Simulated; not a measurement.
# Straining SiO2 (Quartz): density functionals against G0W0, part 3 of 4

Aim: how the gap of SiO2 (Quartz) follows strain, by a semilocal functional, a hybrid and G0W0.

A semilocal functional, HSE06 and G0W0, plane waves, PAW. Known limits of the many-body steps: not at the basis limit; coarse k mesh.

So far. Step 9 (Hydrostatic -0.5 %: HSE06): The gap stands +1.86 eV against PBE. Step 11 (Hydrostatic +1.5 %: PBE): The gap is indirect, with the least direct gap 0.29 eV higher.

## Step 12: Hydrostatic +1.5 %: G0W0

This step: G0W0 on PBE, plane waves, PAW; PAW set soft_1.

The input, input.yaml:

```yaml
crystal:
  lattice:
    - [4.989537, 0.0, 0.0]
    - [-2.4947685, 4.3210657951, 0.0]
    - [0.0, 0.0, 5.4902365]
  atoms:
    - { symbol: Si, position: [0.5265855433, 0.0, 0.3333333333] }
    - { symbol: Si, position: [0.0, 0.5265855433, 0.6666666667] }
    - { symbol: Si, position: [0.4734144567, 0.4734144567, 0.0] }
    - { symbol: O, position: [0.1518561718, 0.4133187587, 0.8767137879] }
    - { symbol: O, position: [0.5866812413, 0.7385374131, 0.2100471213] }
    - { symbol: O, position: [0.2614625869, 0.8481438282, 0.5433804546] }
    - { symbol: O, position: [0.4133187587, 0.1518561718, 0.1232862121] }
    - { symbol: O, position: [0.7385374131, 0.5866812413, 0.7899528787] }
    - { symbol: O, position: [0.8481438282, 0.2614625869, 0.4566195454] }
kpoints:
  mp_grid: { grid: [6, 6, 2] }
hamiltonian:
  xc: pbe
  pseudopotentials: { kind: paw, paw: { folder: soft_1 } }
scf:
  occupations: { method: fixed }
gw:
  n_empty_bands: 425
  ecut_chi: 140
  qp_bands: [v3, c3]
  qp_kpoints: band_edges
  screening: { model: contour_deformation }
```

On the command line:

```
$ dft run input.yaml --threads 4 --pin off --max-ram 138240MiB --backend cuda --events-out ev --progress --plain --runs-dir out --devices 1 --max-vram 26GiB
```

Numbers of over 12 decimals in the logs are rounded to 6 here.

Log:

```text
GPUs: using 1 of 1 available (devices: 1).
[...]
GPU FFT provider: cuFFT
GPU libraries: cuBLAS 13.8.2, cuFFT 12.4.0, cuSOLVER 12.3.4
Crystal: 9 atoms, lattice volume = 118.370 Å³
Basis set: ecut = 420 eV, 2317 PW (Γ)
Bands: 33, of which v1, the nominal top of the filled ones, is band 24 counted from 1 (23 counted from 0)
Symmetry: 6 space group operations
[...]
k-points: 14 of 72 (time reversal used)
[...]
1    23      1.9350   -26.7113     4.1985   -20.7440  0.8033     0.1396     0.1663  root
[...]
12    24      2.1058   -26.7800     4.1707   -20.8656  0.8039     0.3367     0.3621  root
    12    25     10.7104    -8.7743    -3.7833   -14.1092  0.8491    12.2774    12.2620  root
    12    26     10.7104    -8.7743    -3.7833   -14.1092  0.8491    12.2774    12.2620  root
    12    27     11.2384    -8.7335    -3.7341   -14.0257  0.8477    12.8123    12.7965  root
[key lines of the parts left out:]
SCF converged after 8 iterations
Free energy (F): -5322.262082 eV
Fermi energy:    2.105780 eV
```

The job ended after 37 s (1 × NVIDIA H100 80GB HBM3 (shared by 3 runs) with 4 threads of AMD EPYC 7R13 (Zen 3), shared host; peak memory 1.8 GiB; 51 s of CPU time).

Numbers from this step:

| Quantity | Value |
| --- | --- |
| bands summed | 449 |
| RPA ε∞ on this mesh (eigenvalues) | 2.329, 2.329, 2.361 |
| plane waves in the screening matrix | 443 |
| G0W0 gap on the mesh | 8.653 eV |
| k of the valence top | 0.3333, 0.3333, 0 |
| k of the conduction bottom | 0, 0, 0 |
| starting gap on the mesh | 5.727 eV |
| least direct G0W0 gap on the computed points | 9.029 eV |

The gap on the mesh goes from 5.73 eV to 8.65 eV, a correction of +2.93 eV. Between the two edge states, bare exchange in place of the xc potential would open the gap by 10.50 eV, and correlation takes back 7.57 eV.

## Step 13: Hydrostatic +1.5 %: HSE06

This step: DFT, HSE06, plane waves, PAW; PAW set soft_1.

input.yaml: that of step 12 with these lines changed.

```diff
@@ -17,4 +17,14 @@
   mp_grid: { grid: [6, 6, 2] }
+  band_path:
+    path:
+      - [0.0, 0.0, 0.0]
+      - [0.5, 0.0, 0.0]
+      - [0.33333333, 0.33333333, 0.0]
+      - [0.0, 0.0, 0.5]
+      - [0.5, 0.0, 0.5]
+      - [0.33333333, 0.33333333, 0.5]
+      - [0.0, 0.0, 0.05]
+    npoints: 1
 hamiltonian:
-  xc: pbe
+  xc: hse06
   pseudopotentials: { kind: paw, paw: { folder: soft_1 } }
@@ -22,7 +32,4 @@
   occupations: { method: fixed }
-gw:
-  n_empty_bands: 425
-  ecut_chi: 140
-  qp_bands: [v3, c3]
-  qp_kpoints: band_edges
-  screening: { model: contour_deformation }
+  n_extra_bands: 7
+output:
+  eigenvalues: true
```

Log:

```text
[...]
GPUs: using 1 of 1 available (devices: 1).
[...]
GPU FFT provider: cuFFT
GPU libraries: cuBLAS 13.8.2, cuFFT 12.4.0, cuSOLVER 12.3.4
Crystal: 9 atoms, lattice volume = 118.370 Å³
Basis set: ecut = 420 eV, 2317 PW (Γ)
Bands: 31, of which v1, the nominal top of the filled ones, is band 24 counted from 1 (23 counted from 0)
Symmetry: 6 space group operations
[...]
k-points: 14 of 72 (time reversal used)
[...]
Fermi energy:    0.772808 eV
[...]
--- Band table (eV; the first three rows and the last of 14) ---
  k-point 0: bands = [... 20 lower, -0.2531, 0.1542, 0.4458, 0.4458, 8.3298, 11.8369, 11.8369, 12.2229, ... 3 higher]
  k-point 1: bands = [... 20 lower, -0.4201, 0.5879, 0.5879, 0.6545, 10.3172, 10.3172, 11.5118, 12.3720, ... 3 higher]
  k-point 2: bands = [... 20 lower, -0.2558, 0.0371, 0.5042, 0.5412, 8.7547, 11.7730, 11.8578, 12.3074, ... 3 higher]
  k-point 13: bands = [... 20 lower, -0.1761, -0.0119, 0.1807, 0.1807, 11.4193, 12.2936, 12.2936, 12.6290, ... 3 higher]
[key lines of the parts left out:]
Free energy (F): -5323.238821 eV
```

The job ended after 29 s (1 × NVIDIA H100 80GB HBM3 (shared by 3 runs) with 4 threads; peak memory 1.4 GiB; 32 s of CPU time).

Numbers from this step:

- gap: 7.557 eV
- valence top at: K
- conduction bottom at: Γ
- least direct gap: 7.855 eV

The gap stands +1.83 eV against PBE.

## Step 14: Uniaxial along z -1.5 %: relaxing the ions

This step: DFT, PBE, plane waves, PAW; PAW set soft_1.

The cell differs from the one that the last finished run ended in (a 4.990 → 4.916 Å, b 4.990 → 4.916 Å, c 5.490 → 5.328 Å).

The input, input.yaml:

```yaml
crystal:
  lattice:
    - [4.9158, 0.0, 0.0]
    - [-2.4579, 4.2572076799, 0.0]
    - [0.0, 0.0, 5.3279635]
  atoms:
    - { symbol: Si, position: [0.5342609529, 0.0, 0.3333333333] }
    - { symbol: Si, position: [0.0, 0.5342609529, 0.6666666667] }
    - { symbol: Si, position: [0.4657390471, 0.4657390471, 0.0] }
    - { symbol: O, position: [0.1356863915, 0.4100496288, 0.8873263079] }
    - { symbol: O, position: [0.5899503712, 0.7256367627, 0.2206596412] }
    - { symbol: O, position: [0.2743632373, 0.8643136085, 0.5539929746] }
    - { symbol: O, position: [0.4100496288, 0.1356863915, 0.1126736921] }
    - { symbol: O, position: [0.7256367627, 0.5899503712, 0.7793403588] }
    - { symbol: O, position: [0.8643136085, 0.2743632373, 0.4460070254] }
kpoints:
  mp_grid: { grid: [6, 6, 4] }
hamiltonian:
  xc: pbe
  pseudopotentials: { kind: paw, paw: { folder: soft_1 } }
scf:
  occupations: { method: fermi_dirac, width: 0.02 }
relax:
  f_tol: 0.01
```

Log:

```text
GPUs: using 1 of 1 available (devices: 1).
[...]
GPU FFT provider: cuFFT
GPU libraries: cuBLAS 13.8.2, cuFFT 12.4.0, cuSOLVER 12.3.4
Crystal: 9 atoms, lattice volume = 111.501 Å³
Basis set: ecut = 420 eV, 2183 PW (Γ), exchange–correlation on 72×72×72 points (8 copies of the dense FFT grid, shifted against one another)
Bands: 33, of which v1, the nominal top of the filled ones, is band 24 counted from 1 (23 counted from 0)
[...]
atoms:
    - { symbol: Si, position: [0.536490, 0, 0.333333] }
    - { symbol: Si, position: [0.0, 0.536490, 0.666667] }
    - { symbol: Si, position: [0.463510, 0.463510, 0] }
    - { symbol: O, position: [0.131819, 0.409071, 0.890985] }
    - { symbol: O, position: [0.590929, 0.722748, 0.224319] }
    - { symbol: O, position: [0.277252, 0.868181, 0.557652] }
    - { symbol: O, position: [0.409071, 0.131819, 0.109015] }
    - { symbol: O, position: [0.722748, 0.590929, 0.775681] }
    - { symbol: O, position: [0.868181, 0.277252, 0.442348] }
[key lines of the parts left out:]
SCF converged after 5 iterations
Free energy (F): -5322.182506 eV
Fermi energy:    5.636111 eV
```

Elapsed: 8.2 s, on 1 × NVIDIA H100 80GB HBM3 (shared by 3 runs) with 4 threads; peak memory 0.94 GiB; 4.2 s of CPU time.

Relaxation path:

```tsv
step	energy less that of the first step (eV)	largest force component (eV/Å)
1	0.0000	0.2618
2	-0.0060	0.1849
3	-0.0147	0.0357
4	-0.0153	0.0051
```

The run keeps the 6 symmetry operations that it works with, so distortions that break them were not tested.

The atoms that moved most (Å):

```tsv
atom	dx	dy	dz	length
O8	-0.017	0.004	-0.019	0.026
O4	-0.017	-0.004	0.019	0.026
O5	0.012	-0.012	0.019	0.026
O9	0.012	0.012	-0.019	0.026
O7	0.005	-0.016	-0.019	0.026
O6	0.005	0.016	0.019	0.026
Si2	-0.005	0.009	0.000	0.011
Si1	0.011	0.000	0.000	0.011
```

## Step 15: Uniaxial along z -1.5 %: PBE

The input, input.yaml:

```yaml
crystal:
  lattice:
    - [4.9158, 0.0, 0.0]
    - [-2.4579, 4.2572076799, 0.0]
    - [0.0, 0.0, 5.3279635]
  atoms:
    - { symbol: Si, position: [0.5364895046, 0.0, 0.3333333333] }
    - { symbol: Si, position: [0.0, 0.5364895046, 0.6666666667] }
    - { symbol: Si, position: [0.4635104954, 0.4635104954, 0.0] }
    - { symbol: O, position: [0.1318186537, 0.4090708234, 0.890985361] }
    - { symbol: O, position: [0.5909291766, 0.7227478303, 0.2243186944] }
    - { symbol: O, position: [0.2772521697, 0.8681813463, 0.5576520277] }
    - { symbol: O, position: [0.4090708234, 0.1318186537, 0.109014639] }
    - { symbol: O, position: [0.7227478303, 0.5909291766, 0.7756813056] }
    - { symbol: O, position: [0.8681813463, 0.2772521697, 0.4423479723] }
kpoints:
  mp_grid: { grid: [6, 6, 4] }
  band_path:
    path:
      - [0.0, 0.0, 0.0]
      - [0.5, 0.0, 0.0]
      - [0.33333333, 0.33333333, 0.0]
      - [0.0, 0.0, 0.5]
      - [0.5, 0.0, 0.5]
      - [0.33333333, 0.33333333, 0.5]
      - [0.0, 0.0, 0.05]
    npoints: 1
hamiltonian:
  xc: pbe
  pseudopotentials: { kind: paw, paw: { folder: soft_1 } }
scf:
  occupations: { method: fermi_dirac, width: 0.02 }
  n_extra_bands: 7
output:
  eigenvalues: true
  forces: true
  stress: true
```

Log:

```text
[...]
GPUs: using 1 of 1 available (devices: 1).
[...]
GPU FFT provider: cuFFT
GPU libraries: cuBLAS 13.8.2, cuFFT 12.4.0, cuSOLVER 12.3.4
Crystal: 9 atoms, lattice volume = 111.501 Å³
Basis set: ecut = 420 eV, 2183 PW (Γ), exchange–correlation on 72×72×72 points (8 copies of the dense FFT grid, shifted against one another)
[...]
k-point 0: bands = [... 20 lower, 1.6373, 1.7281, 2.4043, 2.4043, 8.5585, 11.9180, 11.9180, 12.5684, ... 3 higher]
  k-point 1: bands = [... 20 lower, 1.5208, 1.9176, 2.4968, 2.5551, 9.1783, 11.7796, 11.8637, 12.0057, ... 3 higher]
  k-point 2: bands = [... 20 lower, 1.3664, 2.3344, 2.3344, 2.6136, 10.5531, 10.5531, 11.8380, 12.3565, ... 3 higher]
  k-point 23: bands = [... 20 lower, 1.7571, 1.9496, 2.1244, 2.1244, 11.4632, 12.2450, 12.2450, 12.6862, ... 3 higher]
[key lines of the parts left out:]
SCF converged after 8 iterations
Free energy (F): -5322.182507 eV
Fermi energy:    5.636039 eV
P = ⅓ Tr σ = 3.1158 GPa (31.158 kbar)
```

Elapsed: 8.8 s, on 1 × NVIDIA H100 80GB HBM3 (shared by 3 runs) with 4 threads; peak memory 0.91 GiB.

Numbers from this step:

```yaml
pressure: 3.116 GPa
gap: 5.879 eV
valence_top_at: K
conduction_bottom_at: Γ
least_direct_gap: 6.147 eV
```

The gap is indirect, with the least direct gap 0.27 eV higher.

## Step 16: Uniaxial along z -1.5 %: G0W0

This step: G0W0 on PBE, plane waves, PAW; PAW set soft_1.

input.yaml, the sections that differ from step 15:

```yaml
kpoints:
  mp_grid: { grid: [6, 6, 2] }
scf:
  occupations: { method: fixed }
gw:
  n_empty_bands: 425
  ecut_chi: 140
  qp_bands: [v3, c3]
  qp_kpoints: band_edges
  screening: { model: contour_deformation }
# crystal, hamiltonian: as in step 15
# output: removed
```

Log:

```text
GPUs: using 1 of 1 available (devices: 1).
[...]
GPU FFT provider: cuFFT
GPU libraries: cuBLAS 13.8.2, cuFFT 12.4.0, cuSOLVER 12.3.4
Crystal: 9 atoms, lattice volume = 111.501 Å³
Basis set: ecut = 420 eV, 2183 PW (Γ)
Bands: 33, of which v1, the nominal top of the filled ones, is band 24 counted from 1 (23 counted from 0)
Symmetry: 6 space group operations
[...]
k-points: 14 of 72 (time reversal used)
[...]
1    23      2.3344   -26.6649     4.2381   -20.6514  0.8036     0.5326     0.5591  root
[...]
13    24      2.1244   -26.1438     4.2096   -20.1135  0.8036     0.2752     0.3038  root
    13    25     11.4633   -10.8920    -4.3429   -17.1798  0.8415    13.4329    13.4082  root
    13    26     12.2451    -7.7846    -3.9942   -13.2921  0.8514    13.7728    13.7583  root
    13    27     12.2451    -7.7846    -3.9942   -13.2921  0.8514    13.7728    13.7583  root
[key lines of the parts left out:]
SCF converged after 8 iterations
Free energy (F): -5322.182999 eV
Fermi energy:    2.679352 eV
```

Wall time 25 s (1 × NVIDIA H100 80GB HBM3 (shared by 3 runs) with 4 threads); peak memory 1.7 GiB.

This step gave:

```
bands summed                                 : 449
RPA ε∞ on this mesh (eigenvalues)            : 2.404, 2.404, 2.426
plane waves in the screening matrix          : 407
G0W0 gap on the mesh                         : 8.800 eV
k of the valence top                         : 0.3333, 0.3333, 0
k of the conduction bottom                   : 0, 0, 0
starting gap on the mesh                     : 5.879 eV
least direct G0W0 gap on the computed points : 9.127 eV
```

The gap on the mesh goes from 5.88 eV to 8.80 eV, a correction of +2.92 eV. Between the two edge states, bare exchange in place of the xc potential would open the gap by 10.62 eV, and correlation takes back 7.70 eV.

## Step 17: Uniaxial along z -1.5 %: HSE06

This step: DFT, HSE06, plane waves, PAW; PAW set soft_1.

input.yaml: that of step 16 with these lines changed.

```diff
@@ -17,4 +17,14 @@
   mp_grid: { grid: [6, 6, 2] }
+  band_path:
+    path:
+      - [0.0, 0.0, 0.0]
+      - [0.5, 0.0, 0.0]
+      - [0.33333333, 0.33333333, 0.0]
+      - [0.0, 0.0, 0.5]
+      - [0.5, 0.0, 0.5]
+      - [0.33333333, 0.33333333, 0.5]
+      - [0.0, 0.0, 0.05]
+    npoints: 1
 hamiltonian:
-  xc: pbe
+  xc: hse06
   pseudopotentials: { kind: paw, paw: { folder: soft_1 } }
@@ -22,7 +32,4 @@
   occupations: { method: fixed }
-gw:
-  n_empty_bands: 425
-  ecut_chi: 140
-  qp_bands: [v3, c3]
-  qp_kpoints: band_edges
-  screening: { model: contour_deformation }
+  n_extra_bands: 7
+output:
+  eigenvalues: true
```

Log:

```text
[...]
GPUs: using 1 of 1 available (devices: 1).
[...]
GPU FFT provider: cuFFT
GPU libraries: cuBLAS 13.8.2, cuFFT 12.4.0, cuSOLVER 12.3.4
Crystal: 9 atoms, lattice volume = 111.501 Å³
Basis set: ecut = 420 eV, 2183 PW (Γ)
Bands: 31, of which v1, the nominal top of the filled ones, is band 24 counted from 1 (23 counted from 0)
Symmetry: 6 space group operations
[...]
k-points: 14 of 72 (time reversal used)
[...]
Fermi energy:    1.340423 eV
[...]
--- Band table (eV; the first three rows and the last of 14) ---
  k-point 0: bands = [... 20 lower, 0.2381, 0.3294, 1.0526, 1.0526, 9.0741, 12.5329, 12.5329, 13.2576, ... 3 higher]
  k-point 1: bands = [... 20 lower, -0.0195, 0.9709, 0.9709, 1.2612, 11.1510, 11.1510, 12.3661, 13.0491, ... 3 higher]
  k-point 2: bands = [... 20 lower, 0.2632, 0.3489, 1.0841, 1.1245, 9.5251, 12.5604, 12.6115, 13.1580, ... 3 higher]
  k-point 13: bands = [... 20 lower, 0.3718, 0.5748, 0.7542, 0.7542, 12.2921, 12.8920, 12.8920, 13.3668, ... 3 higher]
[key lines of the parts left out:]
Free energy (F): -5323.200945 eV
```

Elapsed: 28 s, on 1 × NVIDIA H100 80GB HBM3 (shared by 3 runs) with 4 threads; peak memory 1.4 GiB.

Numbers from this step:

- gap: 7.734 eV
- valence top at: K
- conduction bottom at: Γ
- least direct gap: 8.011 eV

The gap stands +1.85 eV against PBE.

## Step 18: Biaxial in xy +2.0 %: relaxing the ions

This step: DFT, PBE, plane waves, PAW; PAW set soft_1.

The cell differs from the one that the last finished run ended in (a 4.916 → 5.014 Å, b 4.916 → 5.014 Å, c 5.328 → 5.409 Å).

The input, input.yaml:

```yaml
crystal:
  lattice:
    - [5.014116, 0.0, 0.0]
    - [-2.507058, 4.3423518335, 0.0]
    - [0.0, 0.0, 5.4091]
  atoms:
    - { symbol: Si, position: [0.5342609529, 0.0, 0.3333333333] }
    - { symbol: Si, position: [0.0, 0.5342609529, 0.6666666667] }
    - { symbol: Si, position: [0.4657390471, 0.4657390471, 0.0] }
    - { symbol: O, position: [0.1356863915, 0.4100496288, 0.8873263079] }
    - { symbol: O, position: [0.5899503712, 0.7256367627, 0.2206596412] }
    - { symbol: O, position: [0.2743632373, 0.8643136085, 0.5539929746] }
    - { symbol: O, position: [0.4100496288, 0.1356863915, 0.1126736921] }
    - { symbol: O, position: [0.7256367627, 0.5899503712, 0.7793403588] }
    - { symbol: O, position: [0.8643136085, 0.2743632373, 0.4460070254] }
kpoints:
  mp_grid: { grid: [6, 6, 4] }
hamiltonian:
  xc: pbe
  pseudopotentials: { kind: paw, paw: { folder: soft_1 } }
scf:
  occupations: { method: fermi_dirac, width: 0.02 }
relax:
  f_tol: 0.01
output:
  write_density: true
  write_potential: true
  elf: true
  volumetric_format: npy
```

Log:

```text
GPUs: using 1 of 1 available (devices: 1).
[...]
GPU FFT provider: cuFFT
GPU libraries: cuBLAS 13.8.2, cuFFT 12.4.0, cuSOLVER 12.3.4
Crystal: 9 atoms, lattice volume = 117.773 Å³
Basis set: ecut = 420 eV, 2317 PW (Γ), exchange–correlation on 72×72×80 points (8 copies of the dense FFT grid, shifted against one another)
Bands: 33, of which v1, the nominal top of the filled ones, is band 24 counted from 1 (23 counted from 0)
[...]
- { symbol: Si, position: [0.527609, 0, 0.333333] }
    - { symbol: Si, position: [0.0, 0.527609, 0.666667] }
    - { symbol: Si, position: [0.472391, 0.472391, 3.440223621727816e-19] }
    - { symbol: O, position: [0.150749, 0.413377, 0.878889] }
    - { symbol: O, position: [0.586623, 0.737372, 0.212223] }
    - { symbol: O, position: [0.262628, 0.849251, 0.545556] }
    - { symbol: O, position: [0.413377, 0.150749, 0.121111] }
    - { symbol: O, position: [0.737372, 0.586623, 0.787777] }
    - { symbol: O, position: [0.849251, 0.262628, 0.454444] }
[key lines of the parts left out:]
SCF converged after 5 iterations
Free energy (F): -5322.252945 eV
Fermi energy:    5.047084 eV
```

Run time: 15 s. Hardware: 1 × NVIDIA H100 80GB HBM3 (shared by 3 runs) with 4 threads; peak memory 0.97 GiB; 6.4 s of CPU time.

Relaxation path:

```tsv
step	energy less that of the first step (eV)	largest force component (eV/Å)
1	0.0000	0.5302
2	-0.0374	0.3600
3	-0.0780	0.3962
4	-0.0903	0.0205
5	-0.0903	0.0205
6	-0.0905	0.0012
```

Forces are held to the 6 operations that the run works with; a distortion that breaks them can't arise in this run.

The atoms that moved most (Å):

```tsv
atom	dx	dy	dz	length
O5	-0.046	0.051	-0.046	0.082
O7	-0.021	0.065	0.046	0.082
O6	-0.021	-0.065	-0.046	0.082
O9	-0.046	-0.051	0.046	0.082
O4	0.067	0.014	-0.046	0.082
O8	0.067	-0.014	0.046	0.082
Si1	-0.033	0.000	0.000	0.033
Si2	0.017	-0.029	0.000	0.033
```

[end of part 3 of 4]

[Paths, hosts, dates, memory and timing lines, banners, echoed tables and standing remarks are left out of the program output.]

[Logs are printed without paths, hosts, clocks, repeated set-up lines and the standing remarks that a program may print on its own settings, such as how far it seeks lower states.]

[Runs of the session that timed out or met a known fault of the program may be left out.]

[Cells called generated may have been cut or substituted from an entry of the Crystallography Open Database or the Materials Project.]

[Hosts, paths, dates, database ids (printed as entryN), source tags and the programs' standing remarks are cut or masked in the printed files.]
